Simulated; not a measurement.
# The gap of GaN (P6_3mc): a ladder of methods and an error budget, part 3 of 3

Aim: a best estimate of the quasiparticle gap of GaN (P6_3mc), with each correction and its cost laid out.

Density functionals, hybrids, G0W0, plane waves, PAW. Known limits of the many-body steps: not at the basis limit; no spin-orbit coupling; coarse k mesh.

So far. Step 12 (G0W0, 6×6×4 mesh, 293 empty bands, screening to 200 eV): Against the run with 6×6×4 mesh, 136 empty bands, screening to 120 eV, the gap moves by +0.04 eV.

The database entry behind the starting cell has ideal inner coordinates that were not refined, so it need not match the best structure at ambient conditions.

In doubt: masses and optical values from hybrid runs of this build are listed as unsure (step 14), which bears on the screening that GW takes from such a start.

## 13. G0W0@PBE, 6×6×2 mesh, 136 empty bands, screening to 120 eV

Level of this step: G0W0 on PBE, plane waves, PAW.

Only the mesh changes. It samples the long-range screening, which converges on its own terms. Bands and cutoff differ from the step before, so it is read against an earlier run that matches them.

Contents of input.yaml:

```yaml
crystal:
  lattice:
    - [3.19, 0.0, 0.0]
    - [-1.595, 2.7626210381, 0.0]
    - [0.0, 0.0, 5.189]
  atoms:
    - { symbol: Ga, position: [0.6666666667, 0.3333333333, 0.0] }
    - { symbol: Ga, position: [0.3333333333, 0.6666666667, 0.5] }
    - { symbol: "N", position: [0.6666666667, 0.3333333333, 0.375] }
    - { symbol: "N", position: [0.3333333333, 0.6666666667, 0.875] }
kpoints:
  mp_grid: { grid: [6, 6, 2] }
hamiltonian:
  xc: pbe
  pseudopotentials: { kind: paw, paw: { folder: "./paw" } }
scf:
  occupations: { method: fixed }
gw:
  n_empty_bands: 136
  ecut_chi: 120
  qp_bands: [v2, c2]
  qp_kpoints: band_edges
  screening: { model: contour_deformation }
```

Started as:

```console
dft run input.yaml --threads 3 --pin off --max-ram 92160MiB --backend cuda --events-out ev --progress --plain --runs-dir out --devices 1 --max-vram 13GiB
```

Numbers of over 12 decimals in the logs are rounded to 6 here.

The log of the run:

```text
GPUs: using 1 of 1 available (devices: 1).
[...]
GPU FFT provider: cuFFT
GPU libraries: cuBLAS 13.8.2, cuFFT 12.4.0, cuSOLVER 12.3.4
Crystal: 4 atoms, lattice volume = 45.729 Å³
Basis set: ecut = 420 eV, 917 PW (Γ)
Bands: 22, of which v1, the nominal top of the filled ones, is band 18 counted from 1 (17 counted from 0)
Symmetry: 12 space group operations
[...]
k-points: 14 of 72
[...]
1    20     13.9053   -10.8781    -4.2738   -15.8900  0.7925    14.6534    14.6433  root
[...]
13    17      8.1876   -22.3440     3.4683   -18.2410  0.7592     7.5446     7.5529  root
    13    18      8.1876   -22.3440     3.4683   -18.2410  0.7592     7.5446     7.5529  root
    13    19     16.0951    -9.4770    -4.8202   -14.9799  0.7976    16.7882    16.7778  root
    13    20     16.0951    -9.4770    -4.8202   -14.9799  0.7976    16.7882    16.7778  root
[key lines of the parts left out:]
SCF converged after 9 iterations
Free energy (F): -8335.820674 eV
Fermi energy:    9.678907 eV
```

Run time: 17 s. Hardware: 1 × NVIDIA H100 80GB HBM3 (shared by 6 runs) with 3 threads of AMD EPYC 7R13 (Zen 3), shared host; peak memory 1.1 GiB.

This step gave:

* bands summed: 154
* RPA ε∞ on this mesh (eigenvalues): 6.463, 6.463, 6.567
* plane waves in the screening matrix: 135
* G0W0 gap on the mesh: 2.976 eV
* k of the valence top: 0, 0, 0
* k of the conduction bottom: 0, 0, 0
* starting gap on the mesh: 1.891 eV
* least direct G0W0 gap on the computed points: 2.976 eV

Against the run with 6×6×4 mesh, 136 empty bands, screening to 120 eV, the gap moves by −0.04 eV.

## 14. G0W0@HSE06, 6×6×4 mesh, 136 empty bands, screening to 120 eV

The same correction from a different start measures what one shot leaves open.

This step: G0W0 on HSE06, plane waves, PAW.

input.yaml, as its differences from that of step 13:

```diff
@@ -11,5 +11,5 @@
 kpoints:
-  mp_grid: { grid: [6, 6, 2] }
+  mp_grid: { grid: [6, 6, 4] }
 hamiltonian:
-  xc: pbe
+  xc: hse06
   pseudopotentials: { kind: paw, paw: { folder: "./paw" } }
```

The log of the run:

```text
GPUs: using 1 of 1 available (devices: 1).
[...]
GPU FFT provider: cuFFT
GPU libraries: cuBLAS 13.8.2, cuFFT 12.4.0, cuSOLVER 12.3.4
Crystal: 4 atoms, lattice volume = 45.729 Å³
Basis set: ecut = 420 eV, 917 PW (Γ)
Bands: 22, of which v1, the nominal top of the filled ones, is band 18 counted from 1 (17 counted from 0)
Symmetry: 12 space group operations
[...]
k-points: 21 of 144 (time reversal used)
[...]
1    19     13.1982   -11.3797    -3.6287   -15.5108  0.8265    13.7022    13.7006  root
     1    20     14.6270    -9.6798    -4.2136   -14.3555  0.8357    15.0906    15.0891  root
[...]
20    17      7.2509   -22.1520     3.0696   -18.9992  0.7976     7.1677     7.1678  root
    20    18      7.2509   -22.1520     3.0696   -18.9992  0.7976     7.1677     7.1678  root
    20    19     16.7269    -8.9567    -4.4516   -13.8117  0.8349    17.1316    17.1303  root
    20    20     16.7269    -8.9567    -4.4516   -13.8117  0.8349    17.1316    17.1303  root
[key lines of the parts left out:]
Free energy (F): -8336.815766 eV
Fermi energy:    8.847837 eV
```

Wall time 45 s (1 × NVIDIA H100 80GB HBM3 (shared by 6 runs) with 3 threads); peak memory 1.6 GiB.

This step gave:

* bands summed: 154
* RPA ε∞ on this mesh (eigenvalues): 4.545, 4.545, 4.562
* plane waves in the screening matrix: 135
* G0W0 gap on the mesh: 3.607 eV
* k of the valence top: 0, 0, 0
* k of the conduction bottom: 0, 0, 0
* starting gap on the mesh: 3.149 eV
* least direct G0W0 gap on the computed points: 3.607 eV

Against the run with 6×6×4 mesh, 136 empty bands, screening to 120 eV on PBE, the gap moves by +0.60 eV, while the start moved by +1.26 eV.

## 15. G0W0@PBE, 6×6×4 mesh, 136 empty bands, screening to 120 eV, plasmon pole

A plasmon pole stands in for the full frequency dependence of the screening; this run shows what that costs in accuracy.

This step: G0W0 on PBE, plane waves, PAW.

input.yaml, as its differences from that of step 14:

```diff
@@ -13,3 +13,3 @@
 hamiltonian:
-  xc: hse06
+  xc: pbe
   pseudopotentials: { kind: paw, paw: { folder: "./paw" } }
@@ -22,2 +22,2 @@
   qp_kpoints: band_edges
-  screening: { model: contour_deformation }
+  screening: { model: godby_needs }
```

The log of the run:

```text
GPUs: using 1 of 1 available (devices: 1).
[...]
GPU FFT provider: cuFFT
GPU libraries: cuBLAS 13.8.2, cuFFT 12.4.0, cuSOLVER 12.3.4
Crystal: 4 atoms, lattice volume = 45.729 Å³
Basis set: ecut = 420 eV, 917 PW (Γ)
Bands: 22, of which v1, the nominal top of the filled ones, is band 18 counted from 1 (17 counted from 0)
Symmetry: 12 space group operations
[...]
k-points: 21 of 144 (time reversal used)
[...]
1    20     14.0264   -10.1639    -4.3900   -15.3102  0.8281    14.7850    14.7826  root
[...]
20    17      8.1880   -22.2764     3.3912   -18.2403  0.7938     7.5410     7.5431  root
    20    18      8.1880   -22.2764     3.3912   -18.2403  0.7938     7.5410     7.5431  root
    20    19     16.0948    -9.5392    -4.7083   -14.9797  0.8308    16.8296    16.8270  root
    20    20     16.0948    -9.5392    -4.7083   -14.9797  0.8308    16.8296    16.8270  root
[key lines of the parts left out:]
SCF converged after 9 iterations
Free energy (F): -8335.821065 eV
Fermi energy:    9.680356 eV
```

It took 39 s on 1 × NVIDIA H100 80GB HBM3 (shared by 6 runs) with 3 threads; peak memory 1.3 GiB.

This step gave:

```yaml
bands_summed: 154
plasmon_pole_fit_frequency: 32.95 eV
rpa_eps_infinity_on_this_mesh_eigenvalues: 5.991, 6.035, 6.035
plane_waves_in_the_screening_matrix: 135
g0w0_gap_on_the_mesh: 3.007 eV
k_of_the_valence_top: 0, 0, 0
k_of_the_conduction_bottom: 0, 0, 0
starting_gap_on_the_mesh: 1.890 eV
least_direct_g0w0_gap_on_the_computed_points: 3.007 eV
```

Against the run with 6×6×4 mesh, 136 empty bands, screening to 120 eV, the gap moves by −0.005 eV.

## 16. G0W0@PBE, 6×6×4 mesh, 136 empty bands, screening to 120 eV, hard PAW files

Other atomic data (hard PAW) test the pseudisation: the cutoff goes from 420 to 1020 eV and the valence electrons from 36 to 52, which opens shells that were frozen.

input.yaml, as its differences from that of step 15:

```diff
@@ -14,3 +14,3 @@
   xc: pbe
-  pseudopotentials: { kind: paw, paw: { folder: "./paw" } }
+  pseudopotentials: { kind: paw, source: dft }
 scf:
@@ -22,2 +22,2 @@
   qp_kpoints: band_edges
-  screening: { model: godby_needs }
+  screening: { model: contour_deformation }
```

The log of the run:

```text
GPUs: using 1 of 1 available (devices: 1).
[...]
GPU FFT provider: cuFFT
GPU libraries: cuBLAS 13.8.2, cuFFT 12.4.0, cuSOLVER 12.3.4
Crystal: 4 atoms, lattice volume = 45.729 Å³
Basis set: ecut = 1020 eV, 3393 PW (Γ)
Bands: 32, of which v1, the nominal top of the filled ones, is band 26 counted from 1 (25 counted from 0)
Symmetry: 12 space group operations
[...]
k-points: 21 of 144 (time reversal used)
[...]
1    28     15.4488   -10.1422    -4.4160   -15.2903  0.8079    16.1882    16.1810  root
[...]
20    25      9.6013   -22.2823     3.3920   -18.2472  0.7657     8.9515     8.9581  root
    20    26      9.6013   -22.2823     3.3920   -18.2472  0.7657     8.9515     8.9581  root
    20    27     17.5129    -9.5197    -4.7333   -14.9588  0.8055    18.2263    18.2186  root
    20    28     17.5129    -9.5197    -4.7333   -14.9588  0.8055    18.2263    18.2186  root
[key lines of the parts left out:]
SCF converged after 8 iterations
Free energy (F): -17597.781735 eV
Fermi energy:    11.092380 eV
```

The job ended after 32 s (1 × NVIDIA H100 80GB HBM3 (shared by 6 runs) with 3 threads; peak memory 1.4 GiB; 40 s of CPU time).

Numbers from this step:

* bands summed: 162
* RPA ε∞ on this mesh (eigenvalues): 5.977, 6.019, 6.019
* plane waves in the screening matrix: 135
* G0W0 gap on the mesh: 3.018 eV
* k of the valence top: 0, 0, 0
* k of the conduction bottom: 0, 0, 0
* starting gap on the mesh: 1.905 eV
* least direct G0W0 gap on the computed points: 3.018 eV

Against the run with 6×6×4 mesh, 136 empty bands, screening to 120 eV, the gap moves by +0.007 eV.

## 17. G0W0@LDA, 6×6×4 mesh, 136 empty bands, screening to 120 eV

This step: G0W0 on LDA, plane waves, PAW.

input.yaml, as its differences from that of step 16:

```diff
@@ -13,4 +13,4 @@
 hamiltonian:
-  xc: pbe
-  pseudopotentials: { kind: paw, source: dft }
+  xc: lda
+  pseudopotentials: { kind: paw, paw: { folder: "./paw" } }
 scf:
```

The log of the run:

```text
[...]
GPUs: using 1 of 1 available (devices: 1).
[...]
GPU FFT provider: cuFFT
GPU libraries: cuBLAS 13.8.2, cuFFT 12.4.0, cuSOLVER 12.3.4
Crystal: 4 atoms, lattice volume = 45.729 Å³
Basis set: ecut = 420 eV, 917 PW (Γ)
Bands: 22, of which v1, the nominal top of the filled ones, is band 18 counted from 1 (17 counted from 0)
Symmetry: 12 space group operations
[...]
1    20     13.5583   -10.2770    -4.5013   -15.8015  0.8065    14.5973    14.5816  root
[...]
20    17      7.7989   -22.2212     3.3088   -18.4614  0.7647     7.3449     7.3479  root
    20    18      7.7989   -22.2212     3.3088   -18.4614  0.7647     7.3449     7.3479  root
    20    19     15.6069    -9.6621    -4.8392   -15.5265  0.8042    16.6505    16.6322  root
    20    20     15.6069    -9.6621    -4.8392   -15.5265  0.8042    16.6505    16.6322  root
[key lines of the parts left out:]
SCF converged after 9 iterations
Free energy (F): -8164.160836 eV
Fermi energy:    9.310067 eV
```

Run time: 26 s. Hardware: 1 × NVIDIA H100 80GB HBM3 (shared by 6 runs) with 3 threads; peak memory 1.2 GiB.

This step gave:

| Quantity | Value |
| --- | --- |
| bands summed | 154 |
| RPA ε∞ on this mesh (eigenvalues) | 6.068, 6.137, 6.137 |
| plane waves in the screening matrix | 135 |
| G0W0 gap on the mesh | 3.053 eV |
| k of the valence top | 0, 0, 0 |
| k of the conduction bottom | 0, 0, 0 |
| starting gap on the mesh | 1.899 eV |
| least direct G0W0 gap on the computed points | 3.053 eV |

Against the run with 6×6×4 mesh, 136 empty bands, screening to 120 eV on HSE06, the gap moves by −0.55 eV, while the start moved by −1.25 eV.

## 18. The ladder

Times are wall times on 1 × NVIDIA H100 80GB HBM3 (shared by 6 runs) with 3 threads of AMD EPYC 7R13 (Zen 3), shared host, good to a factor of about two. G0W0 rows are gaps on the mesh, lowered by the amount that the mesh misses the start's edges, a rough step that assumes the same correction there.

```
                                   level  gap (eV)  least direct gap (eV)  time
                                     PBE      1.89                   1.89  19 s
                                     LDA      1.90                   1.90  17 s
                                 PBE+SOC      1.89                   1.89  15 s
                                  r2SCAN      2.31                   2.31  15 s
                                   HSE06      3.15                   3.15  35 s
                                    PBE0      3.84                   3.84  26 s
                                DDH-PBE0      3.21                   3.21  76 s
               G0W0@PBE (48 empty bands)      2.87                      -  16 s
              G0W0@PBE (136 empty bands)      3.01                      -  19 s
              G0W0@PBE (293 empty bands)      3.05                      -  37 s
       G0W0@PBE (136 empty bands, 6×6×2)      2.98                      -  17 s
            G0W0@HSE06 (136 empty bands)      3.61                      -  45 s
G0W0@PBE (136 empty bands, plasmon pole)      3.01                      -  39 s
    G0W0@PBE (136 empty bands, hard PAW)      3.02                      -  32 s
              G0W0@LDA (136 empty bands)      3.05                      -  26 s
```

## 19. Adding up the best estimate

```
                                                                   term      eV  running total (eV)
                                             G0W0 on the mesh, top rung   3.048               3.048
to the limit, by a line in one over the bands through the two top rungs  +0.036               3.084
                                            spin-orbit change, from PBE  −0.003               3.081
```

Changes that are not added in, each against a run with equal bands and cutoff:

```
                                                 change      eV
the coarser 6×6×2 mesh (change of the correction alone)   −0.04
                                            start HSE06   +0.60
                plasmon pole in place of full frequency  −0.005
                                         hard PAW files   +0.01
                                              start LDA   +0.04
```

## 20. What came out

```json
{
 "PBE gap": "1.89 eV, direct",
 "HSE06": "3.15 eV",
 "PBE0": "3.84 eV",
 "DDH-PBE0": "3.21 eV",
 "G0W0, top rung on the mesh": "3.05 eV",
 "best estimate, G0W0@PBE with spin-orbit change": "3.08 eV",
 "GW settings of the top rung": "6×6×4 mesh, 293 empty bands, screening to 200 eV",
 "known limits": "one-shot GW, static lattice"
}
```

The best estimate for G0W0@PBE is 3.08 eV, direct on the mesh, against 1.89 eV at the start (both with spin-orbit coupling). The pair of rungs below gives a limit +0.04 eV away. Of the changes left open the largest, +0.60 eV, comes from starting at HSE06. Among the functionals HSE06 comes nearest: +0.06 eV from the estimate. DDH-PBE0 is about as near. That ranking leans on the start chosen for G0W0. The RPA ε∞ on the GW mesh averages 6.0 against 5.8 from perturbation theory, which takes a denser mesh of its own and holds the xc response as well. All runs took 8.4 min, 45 % of it in G0W0.

[Paths, hosts, dates, memory and timing lines, banners, echoed tables and standing remarks are left out of the program output.]

[Logs are printed without paths, hosts, clocks, repeated set-up lines and the standing remarks that a program may print on its own settings, such as how far it seeks lower states.]

[Runs of the session that timed out or met a known fault of the program may be left out.]

[Cells called generated may have been cut or substituted from an entry of the Crystallography Open Database or the Materials Project.]

[Hosts, paths, dates, database ids (printed as entryN), source tags and the programs' standing remarks are cut or masked in the printed files.]
